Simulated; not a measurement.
# Decaying states in the gap of In2S3, part 2 of 2

How good a tunnel barrier is In2S3, and along which direction does it leak most?

PBE DFT, plane waves, PAW files (the session's first sound run).

So far, gap on path (eV): step 2 (the bulk crystal and its band edges) 1.18.

## 5. Complex bands, plane (001)

Level of this step: PBE DFT, plane waves, PAW files; complex bands by layer matching along the plane's normal.

The same for the (001) plane, at (0, 0) and (0.5, 0), to see how the decay depends on direction.

The input, input.yaml:

```yaml
crystal:
  lattice:
    - [6.9051514199, 0.0, 0.0]
    - [-3.4466086272, 5.9834776762, 0.0]
    - [-1.1343750986, -1.9625340745, 6.4772638101]
  atoms:
    - { symbol: In, position: [0.18540614, 0.01894331, 0.0021252] }
    - { symbol: In, position: [0.01894331, 0.18540614, 0.5021252] }
    - { symbol: In, position: [0.33084749, 0.81603599, 0.4985963] }
    - { symbol: In, position: [0.81603599, 0.33084749, 0.9985963] }
    - { symbol: S, position: [0.5491894, 0.38891331, 0.14336918] }
    - { symbol: S, position: [0.85944389, 0.02252874, 0.11558199] }
    - { symbol: S, position: [0.02252874, 0.85944389, 0.61558199] }
    - { symbol: S, position: [0.21393339, 0.70089435, 0.11165032] }
    - { symbol: S, position: [0.38891331, 0.5491894, 0.64336918] }
    - { symbol: S, position: [0.70089435, 0.21393339, 0.61165032] }
kpoints:
  mp_grid: { grid: [4, 4, 4] }
scf:
  occupations: { method: fixed }
hamiltonian:
  xc: pbe
output:
  eigenvalues: true
  transmission:
    leads: [[0, 0]]
    kpoints: [[0.0, 0.0], [0.5, 0.0]]
    e_range: [-1.0, 2.18]
    de: 0.06
```

Started as:

```bash
$ dft run input.yaml --threads 2 --pin off --max-ram 4096MiB --backend cpu --events-out ev --progress --plain --runs-dir out
```

Numbers of over 12 decimals in the logs are rounded to 6 here.

Log:

```text
[...]
Crystal: 10 atoms, lattice volume = 267.620 Å³
Basis set: ecut = 420 eV, 5235 PW (Γ)
Bands: 54, of which v1, the nominal top of the filled ones, is band 44 counted from 1 (43 counted from 0)
Symmetry: 2 space group operations
[...]
k-points: 24 of 64 (time reversal used)
[...]
SCF iter   1: F=—  HF=-27809.049619 eV  |F-HF|=—  |Δ(HF+E_count)|=         —  Δρ=7.56e-4  dr2=2.01e-3  ethr=1.77e-3  ⟨swp⟩=5.0  Hψ=4242  notcnv=0  defer=164
[...]
SCF iter   6: F=-27809.052697 eV  HF=-27809.052697 eV  |F-HF|=3.93e-8  |Δ(HF+E_count)|=   4.63e-7  Δρ=3.59e-6  dr2=5.71e-8  ethr=1.14e-10  ⟨swp⟩=11.9  Hψ=5793  notcnv=0
SCF 1 converged in 6 iterations: F = -27809.052697 eV  dr2 = 5.71e-8
[...]
transmission: 8 of 16 steps passed
transmission: 16 of 16 steps passed
SCF converged after 6 iterations
Free energy (F): -27809.052697 eV
[...]
Internal energy: -27809.052697 eV  (E = F + TS)
E sigma→0 (E₀):  -27809.052697 eV
Fermi energy:    4.984122 eV
[...]
--- Band table (eV; the first three rows and the last of 24) ---
  k-point 0: bands = [... 40 lower, 4.1020, 4.4507, 4.7788, 4.9841, 6.1655, 7.3969, 8.1986, 8.4986, ... 6 higher]
  k-point 1: bands = [... 40 lower, 4.0586, 4.2523, 4.6742, 4.7448, 6.8417, 7.4602, 8.2789, 8.4484, ... 6 higher]
  k-point 2: bands = [... 40 lower, 4.0891, 4.0891, 4.6669, 4.6669, 7.4258, 7.4258, 8.3177, 8.3177, ... 6 higher]
  k-point 23: bands = [... 40 lower, 3.5808, 3.5808, 4.4683, 4.4683, 8.0478, 8.0478, 8.2110, 8.2110, ... 6 higher]
--- Transmission ---
  basis      : 361 plane waves across, 8 finite elements along
  points     : 2, as listed
[...]
crystal 0  : In4S6, at the sites [0, 0], period 6.4773 Å: whole cells are its period
[...]
channels       : 0.000000e0 a spin
[...]
slowest decay  : 0.1208 /Å at (0.0000, 0.0000)
```

The job ended after 10 min (2 threads of Arm Neoverse N1, shared host; peak memory 1.4 GiB).

Numbers from this step:

```yaml
decay_constant_at_the_filling_level_zone_centre: 0.1208 Å⁻¹
decay_constant_at_the_filling_level_slowest_listed_point: 0.1208 Å⁻¹
```

K parallel (0, 0); values up to 1.5 1/Å, a degenerate pair printed once or twice; energies at which all values exceed this have no row. Table of Im kz of the slowest decaying states by energy, zero at the highest filled level on the SCF mesh:

```tsv
energy (eV)	decay 1 (Å⁻¹)	decay 2 (Å⁻¹)	decay 3 (Å⁻¹)	decay 4 (Å⁻¹)
-1.000	0.186	0.229	0.294	0.329
-0.820	0.182	0.204	0.278	0.313
-0.580	0.248	0.289	0.292	0.336
-0.400	0.193	0.225	0.245	0.327
-0.220	0.287	0.302	0.359	0.359
0.020	0.0350	0.322	0.337	0.338
0.200	0.0959	0.339	0.353	0.359
0.380	0.116	0.349	0.362	0.364
0.620	0.121	0.355	0.361	0.374
0.800	0.112	0.356	0.359	0.379
0.980	0.0900	0.355	0.355	0.380
1.220	0.348	0.351	0.376	0.383
1.400	0.341	0.345	0.371	0.382
1.580	0.333	0.338	0.362	0.381
1.820	0.319	0.324	0.343	0.376
2.000	0.306	0.311	0.320	0.372
```

K parallel (0, 0). The Re kz of states that move upwards by energy, zero at the highest filled level on the SCF mesh:

```tsv
energy (eV)	channel 1 (Å⁻¹)	channel 2 (Å⁻¹)
-1.00	-0.200	-
-0.82	-0.352	-
-0.70	-0.213	-
-0.52	-	-
-0.40	-	-
-0.22	-0.154	-0.153
-0.10	-0.0876	-
0.02	-	-
0.08	-	-
0.20	-	-
0.38	-	-
0.50	-	-
0.68	-	-
0.80	-	-
0.98	-	-
1.10	-	-
1.28	0.0726	-
1.40	0.114	-
1.58	0.166	-
1.70	0.199	-
1.88	0.249	-
2.00	0.285	-
2.18	0.345	-
```

K parallel (0.5, 0); values up to 1.5 1/Å, a degenerate pair printed once or twice; energies at which all values exceed this have no row. Table of Im kz of the slowest decaying states by energy, zero at the highest filled level on the SCF mesh:

```tsv
energy (eV)	decay 1 (Å⁻¹)	decay 2 (Å⁻¹)	decay 3 (Å⁻¹)	decay 4 (Å⁻¹)
-1.00	0.179	0.226	0.257	0.294
-0.88	0.182	0.204	0.235	0.256
-0.76	0.188	0.229	0.269	0.290
-0.64	0.135	0.158	0.243	0.285
-0.52	0.0920	0.253	0.299	0.314
-0.34	0.0739	0.250	0.326	0.340
-0.22	0.143	0.234	0.333	0.361
-0.10	0.0508	0.155	0.189	0.337
0.02	0.212	0.215	0.341	0.391
0.14	0.232	0.251	0.343	0.402
0.26	0.244	0.279	0.345	0.411
0.38	0.252	0.300	0.346	0.418
0.50	0.257	0.317	0.346	0.424
0.68	0.260	0.337	0.344	0.430
0.80	0.260	0.343	0.348	0.433
0.92	0.258	0.340	0.357	0.435
1.04	0.254	0.337	0.365	0.437
1.16	0.248	0.333	0.372	0.436
1.28	0.241	0.328	0.377	0.432
1.40	0.231	0.322	0.381	0.428
1.52	0.220	0.315	0.383	0.423
1.70	0.197	0.302	0.384	0.414
1.82	0.178	0.292	0.382	0.406
1.94	0.153	0.280	0.377	0.389
2.06	0.119	0.266	0.369	0.373
2.18	0.0592	0.250	0.355	0.357
```

At the listed wavevectors the last open channel is at -0.04 eV and the next at +1.22 eV on the grid. At +0.62 eV, the grid energy nearest the filling level (the middle of the gap on the SCF mesh), the slowest state at the listed wavevectors decays with κ = 0.121 Å⁻¹, its amplitude falling by e over 8.3 Å; the first such run, plane (010), gave 0.136 Å⁻¹.

## 6. Band edges at another level

The geometry of step 2 again, with the functional changed.

This step: PBEsol DFT, plane waves, PAW files.

The edges again with PBEsol, at the same atoms.

Edit input.yaml of step 5 so:

```diff
@@ -2,5 +2,5 @@
   lattice:
-    - [6.9051514199, 0.0, 0.0]
-    - [-3.4466086272, 5.9834776762, 0.0]
-    - [-1.1343750986, -1.9625340745, 6.4772638101]
+    - [3.4555579633, -5.97831375, 0.0]
+    - [3.4555579633, 5.97831375, 0.0]
+    - [-2.2667921956, 0.0, 6.4772638101]
   atoms:
@@ -18,2 +18,3 @@
   mp_grid: { grid: [4, 4, 4] }
+  band_path: { path: [VBM, CBM], npoints: 30 }
 scf:
@@ -21,9 +22,4 @@
 hamiltonian:
-  xc: pbe
+  xc: pbesol
 output:
   eigenvalues: true
-  transmission:
-    leads: [[0, 0]]
-    kpoints: [[0.0, 0.0], [0.5, 0.0]]
-    e_range: [-1.0, 2.18]
-    de: 0.06
```

Total energies of two functionals don't compare.

Log:

```text
[...]
Crystal: 10 atoms, lattice volume = 267.620 Å³
Basis set: ecut = 420 eV, 5235 PW (Γ)
Bands: 54, of which v1, the nominal top of the filled ones, is band 44 counted from 1 (43 counted from 0)
Symmetry: 2 space group operations
[...]
k-points: 24 of 64 (time reversal used)
[...]
SCF iter   1: F=—  HF=-27416.276085 eV  |F-HF|=—  |Δ(HF+E_count)|=         —  Δρ=4.83e-3  dr2=1.02e-1  ethr=1.77e-3  ⟨swp⟩=5.0  Hψ=4244  notcnv=0  defer=165
[...]
SCF iter   7: F=-27416.249045 eV  HF=-27416.249045 eV  |F-HF|=7.16e-8  |Δ(HF+E_count)|=   3.90e-7  Δρ=3.08e-6  dr2=3.00e-8  ethr=1.14e-10  ⟨swp⟩=10.8  Hψ=6031  notcnv=0
SCF 1 converged in 7 iterations: F = -27416.249045 eV  dr2 = 3.00e-8
[...]
NSCF: frozen V_eff on 68 k-points
[...]
SCF converged after 7 iterations
Free energy (F): -27416.249045 eV
[...]
Internal energy: -27416.249045 eV  (E = F + TS)
E sigma→0 (E₀):  -27416.249045 eV
Fermi energy:    4.887007 eV
[...]
--- Band table (eV; the first three rows and the last of 24) ---
  k-point 0: bands = [... 40 lower, 4.0042, 4.3601, 4.6835, 4.8870, 5.9681, 7.2154, 8.0119, 8.3357, ... 6 higher]
  k-point 1: bands = [... 40 lower, 3.9608, 4.1561, 4.5655, 4.6472, 6.6702, 7.2815, 8.1005, 8.2800, ... 6 higher]
  k-point 2: bands = [... 40 lower, 3.9948, 3.9948, 4.5639, 4.5639, 7.2544, 7.2544, 8.1407, 8.1407, ... 6 higher]
  k-point 23: bands = [... 40 lower, 3.4726, 3.4726, 4.3548, 4.3548, 7.8911, 7.8911, 8.0462, 8.0462, ... 6 higher]
```

It took 5.1 min on 2 threads; peak memory 0.77 GiB.

Numbers from this step:

| Quantity | Value |
| --- | --- |
| free energy | -27416.2490 eV |
| Fermi energy | 4.887 eV |
| gap on the k-mesh | 1.081 eV |
| gap on path | 1.081 eV, by band count; negative where bands overlap |
| direct gap on path | 1.081 eV |

Levels at VBM (eV): -5.73, -5.70, -5.66, -3.73, -3.49, -3.41, -3.37, -2.77, -2.55, -2.22, -2.15, -1.89, -1.35, -0.92, -0.88, -0.53, -0.20, 0.00, 1.08, 2.33, 3.12, 3.45, 4.59, 4.66, 4.69, 4.86, 5.53, 5.58.

The searched edges give 1.08 eV, as on the mesh.

For the gap on path, step 2 gave 1.18 eV; this run, with PBEsol, gives 1.08 eV.

## 7. Complex bands at another level

This step: PBEsol DFT, plane waves, PAW files; complex bands by layer matching along the plane's normal.

The complex bands at that level, over its own gap, at (0, 0) and (0.5, 0).

The input, input.yaml:

```yaml
crystal:
  lattice:
    - [6.8624553422, 0.0, 0.0]
    - [-2.2828656602, 6.5231930623, 0.0]
    - [-1.1414328301, 3.2615965312, 5.97831375]
  atoms:
    - { symbol: In, position: [0.0021252, 0.18540614, 0.83353717] }
    - { symbol: In, position: [0.5021252, 0.01894331, 0.16646283] }
    - { symbol: In, position: [0.4985963, 0.33084749, 0.4851885] }
    - { symbol: In, position: [0.9985963, 0.81603599, 0.5148115] }
    - { symbol: S, position: [0.14336918, 0.5491894, 0.83972391] }
    - { symbol: S, position: [0.11558199, 0.85944389, 0.16308485] }
    - { symbol: S, position: [0.61558199, 0.02252874, 0.83691515] }
    - { symbol: S, position: [0.11165032, 0.21393339, 0.48696096] }
    - { symbol: S, position: [0.64336918, 0.38891331, 0.16027609] }
    - { symbol: S, position: [0.61165032, 0.70089435, 0.51303904] }
kpoints:
  mp_grid: { grid: [4, 4, 4] }
scf:
  occupations: { method: fixed }
hamiltonian:
  xc: pbesol
output:
  eigenvalues: true
  transmission:
    leads: [[0, 0]]
    kpoints: [[0.0, 0.0], [0.5, 0.0]]
    e_range: [-1.0, 2.08]
    de: 0.05
```

Log:

```text
[...]
Crystal: 10 atoms, lattice volume = 267.620 Å³
Basis set: ecut = 420 eV, 5235 PW (Γ)
Bands: 54, of which v1, the nominal top of the filled ones, is band 44 counted from 1 (43 counted from 0)
Symmetry: 2 space group operations
[...]
k-points: 24 of 64 (time reversal used)
[...]
SCF iter   1: F=—  HF=-27416.276115 eV  |F-HF|=—  |Δ(HF+E_count)|=         —  Δρ=4.83e-3  dr2=1.02e-1  ethr=1.77e-3  ⟨swp⟩=5.0  Hψ=4246  notcnv=0  defer=165
[...]
SCF iter   7: F=-27416.249042 eV  HF=-27416.249042 eV  |F-HF|=7.33e-8  |Δ(HF+E_count)|=   3.79e-7  Δρ=3.07e-6  dr2=3.01e-8  ethr=1.14e-10  ⟨swp⟩=10.9  Hψ=6068  notcnv=0
SCF 1 converged in 7 iterations: F = -27416.249042 eV  dr2 = 3.01e-8
[...]
transmission: 8 of 16 steps passed
transmission: 16 of 16 steps passed
SCF converged after 7 iterations
Free energy (F): -27416.249042 eV
[...]
Internal energy: -27416.249042 eV  (E = F + TS)
E sigma→0 (E₀):  -27416.249042 eV
Fermi energy:    4.887006 eV
[...]
--- Band table (eV; the first three rows and the last of 24) ---
  k-point 0: bands = [... 40 lower, 4.0042, 4.3601, 4.6835, 4.8870, 5.9681, 7.2154, 8.0119, 8.3357, ... 6 higher]
  k-point 1: bands = [... 40 lower, 3.6105, 4.1995, 4.3780, 4.8143, 6.6581, 7.6820, 7.7480, 8.0219, ... 6 higher]
  k-point 2: bands = [... 40 lower, 3.8705, 3.9139, 4.4277, 4.7915, 7.0072, 7.2914, 7.7762, 7.9456, ... 6 higher]
  k-point 23: bands = [... 40 lower, 3.8501, 3.8616, 4.4466, 4.5701, 7.1174, 7.4881, 7.7300, 7.9668, ... 6 higher]
--- Transmission ---
  basis      : 395 plane waves across, 8 finite elements along
  points     : 2, as listed
[...]
crystal 0  : S6In4, at the sites [0, 0], period 5.9783 Å: whole cells are its period
[...]
channels       : 0.000000e0 a spin
[...]
slowest decay  : 0.1260 /Å at (0.0000, 0.0000)
```

Run time: 7.1 min. Hardware: 2 threads; peak memory 1.8 GiB; 11 min of CPU time.

This step gave:

```yaml
level_to_which_the_leads_are_filled: 0.5406 eV from the Fermi level
decay_constant_at_the_filling_level_zone_centre: 0.1260 Å⁻¹
decay_constant_at_the_filling_level_slowest_listed_point: 0.126 Å⁻¹
```

K parallel (0, 0); values up to 1.5 1/Å, a degenerate pair printed once or twice; energies at which all values exceed this have no row. Table of Im kz of the slowest decaying states by energy, zero at the highest filled level on the SCF mesh:

```tsv
energy (eV)	decay 1 (Å⁻¹)	decay 2 (Å⁻¹)	decay 3 (Å⁻¹)	decay 4 (Å⁻¹)
-1.00	0.0149	0.236	0.274	0.294
-0.85	0.0865	0.249	0.280	0.314
-0.70	0.148	0.220	0.286	0.309
-0.55	0.118	0.187	0.302	0.371
-0.40	0.124	0.196	0.307	0.349
-0.25	0.183	0.221	0.297	0.320
-0.10	0.0735	0.122	0.207	0.245
0.00	0.00721	0.0938	0.220	0.270
0.05	0.108	0.139	0.224	0.280
0.20	0.121	0.212	0.233	0.291
0.35	0.128	0.230	0.240	0.294
0.50	0.127	0.239	0.243	0.294
0.70	0.117	0.243	0.245	0.293
0.85	0.0987	0.243	0.244	0.290
1.00	0.0629	0.240	0.242	0.286
1.15	0.234	0.238	0.281	0.645
1.30	0.226	0.232	0.275	0.665
1.45	0.215	0.223	0.267	0.658
1.60	0.201	0.212	0.259	0.650
1.75	0.182	0.196	0.249	0.640
1.90	0.156	0.176	0.238	0.626
2.05	0.111	0.148	0.224	0.608
```

K parallel (0, 0). The Re kz of states that move upwards by energy, zero at the highest filled level on the SCF mesh:

```tsv
energy (eV)	channel 1 (Å⁻¹)	channel 2 (Å⁻¹)	channel 3 (Å⁻¹)
-1.00	-0.156	-0.0881	-
-0.90	-0.453	-0.0727	-
-0.80	-0.365	-	-
-0.70	-0.274	-	-
-0.60	-0.177	-	-
-0.45	-0.168	-	-
-0.35	-0.108	-	-
-0.25	-0.0552	-	-
-0.15	-	-	-
-0.05	-0.193	-	-
0.00	-	-	-
0.05	-	-	-
0.15	-	-	-
0.25	-	-	-
0.35	-	-	-
0.45	-	-	-
0.60	-	-	-
0.70	-	-	-
0.80	-	-	-
0.90	-	-	-
1.00	-	-	-
1.10	0.0321	-	-
1.20	0.0838	-	-
1.30	0.119	-	-
1.40	0.150	-	-
1.50	0.180	-	-
1.65	0.225	-	-
1.75	0.256	-	-
1.85	0.290	-	-
1.95	0.328	-	-
2.05	0.378	-	-
```

K parallel (0.5, 0); values up to 1.5 1/Å, a degenerate pair printed once or twice; energies at which all values exceed this have no row. Table of Im kz of the slowest decaying states by energy, zero at the highest filled level on the SCF mesh:

```tsv
energy (eV)	decay 1 (Å⁻¹)	decay 2 (Å⁻¹)	decay 3 (Å⁻¹)	decay 4 (Å⁻¹)
-1.00	0.252	0.301	0.416	0.421
-0.90	0.268	0.384	0.390	1.00
-0.75	0.148	0.299	0.430	0.970
-0.65	0.191	0.267	0.452	0.946
-0.50	0.256	0.279	0.478	0.906
-0.40	0.289	0.317	0.492	0.876
-0.25	0.129	0.299	0.299	0.432
-0.15	0.174	0.304	0.517	0.519
0.00	0.206	0.310	0.529	0.657
0.10	0.219	0.312	0.534	0.666
0.20	0.228	0.314	0.536	0.673
0.35	0.239	0.317	0.538	0.682
0.45	0.244	0.317	0.538	0.686
0.60	0.249	0.318	0.538	0.690
0.70	0.251	0.317	0.537	0.691
0.85	0.252	0.316	0.534	0.692
0.95	0.251	0.315	0.531	0.692
1.05	0.250	0.313	0.528	0.691
1.20	0.246	0.310	0.522	0.689
1.30	0.243	0.307	0.517	0.687
1.45	0.235	0.302	0.509	0.683
1.55	0.228	0.298	0.503	0.680
1.70	0.215	0.215	0.292	0.492
1.80	0.204	0.287	0.484	0.670
1.95	0.183	0.278	0.471	0.663
2.05	0.165	0.272	0.461	0.658
```

At the listed wavevectors the last open channel is at -0.05 eV and the next at +1.10 eV on the grid. At +0.55 eV, the grid energy nearest the filling level (the middle of the gap on the SCF mesh), the slowest state at the listed wavevectors decays with κ = 0.126 Å⁻¹, its amplitude falling by e over 7.9 Å; the first such run, plane (010), gave 0.136 Å⁻¹.

## 8. A repeat with changed settings

This step: PBE DFT, plane waves, PAW files; complex bands by layer matching along the plane's normal; changed: magnetization = {"spin_polarized": true, "spin_orbit": true}, hamiltonian.pseudopotentials = {"kind": "nc"}, scf.max_iter = 75.

This run repeats an earlier one, its twin (the complex run, plane (010)), with four settings changed (scf.max_iter, hamiltonian.pseudopotentials.kind, magnetization.spin_polarized, magnetization.spin_orbit; files written aside). The setting was drawn as a possible misstep, on purpose. Where the input is shown as a difference, that is against the step before, not the twin.

Edit input.yaml of step 7 so:

```diff
@@ -20,4 +20,6 @@
   occupations: { method: fixed }
+  max_iter: 75
 hamiltonian:
-  xc: pbesol
+  xc: pbe
+  pseudopotentials: { kind: nc }
 output:
@@ -27,3 +29,6 @@
     kpoints: [[0.0, 0.0], [0.5, 0.0]]
-    e_range: [-1.0, 2.08]
+    e_range: [-1.0, 2.18]
     de: 0.05
+magnetization:
+  spin_polarized: true
+  spin_orbit: true
```

Log:

```text
Error: 2 input errors — fix all and re-run
  1. inconsistent input (magnetization.spin_orbit, magnetization.noncollinear): true requires noncollinear: true — spin–orbit coupling acts on 2-spinor wavefunctions; set both flags
  2. inconsistent input (magnetization.spin_orbit, hamiltonian.pseudopotentials.kind): true requires a fully-relativistic hamiltonian.pseudopotentials.kind (nc_fr or paw_fr), or kind: all_electron without datasets and paw, which then solves Dirac's equation on LAPW. paw_fr resolves this project's PAW files (source: dft) by j as it reads them
```

Run time: 0.02 s. Hardware: 2 threads; peak memory 0.06 GiB.

The input was rejected at the start.

The program's message: “Error: 2 input errors — fix all and re-run”

The change that led to it: magnetization and hamiltonian.pseudopotentials = {"kind": "nc"}.

## 9. What came out

| Quantity | Value |
| --- | --- |
| band gap | 1.18 eV |
| least decay constant at mid-gap, normal to (010) | 0.136 Å⁻¹ |
| least decay constant at mid-gap, normal to (001) | 0.121 Å⁻¹ |
| least decay constant on a mesh, normal to (010) | 0.136 Å⁻¹ |
| least decay constant, PBEsol | 0.126 Å⁻¹ |

In words: With PBE, the slowest decay at the wavevectors tried is κ = 0.121 Å⁻¹, normal to (001). Through such a film the transmission near mid-gap falls as exp(−2κd), a factor of ten every 9.5 Å. The directions tried decay at nearly the same rate. A free electron under a barrier of half the gap would need a mass of 0.094 mₑ to decay at this rate. With PBEsol the gap goes from 1.18 to 1.08 eV and the decay constant, over the first 2 listed wavevectors, from 0.136 to 0.126 Å⁻¹. A semilocal functional narrows gaps, so real decay constants are likely larger.

[Logs are printed without paths, hosts, clocks, repeated set-up lines and the standing remarks that a program may print on its own settings, such as how far it seeks lower states.]

[Hosts, paths, dates, database ids (printed as entryN), source tags and the programs' standing remarks are cut or masked in the printed files.]
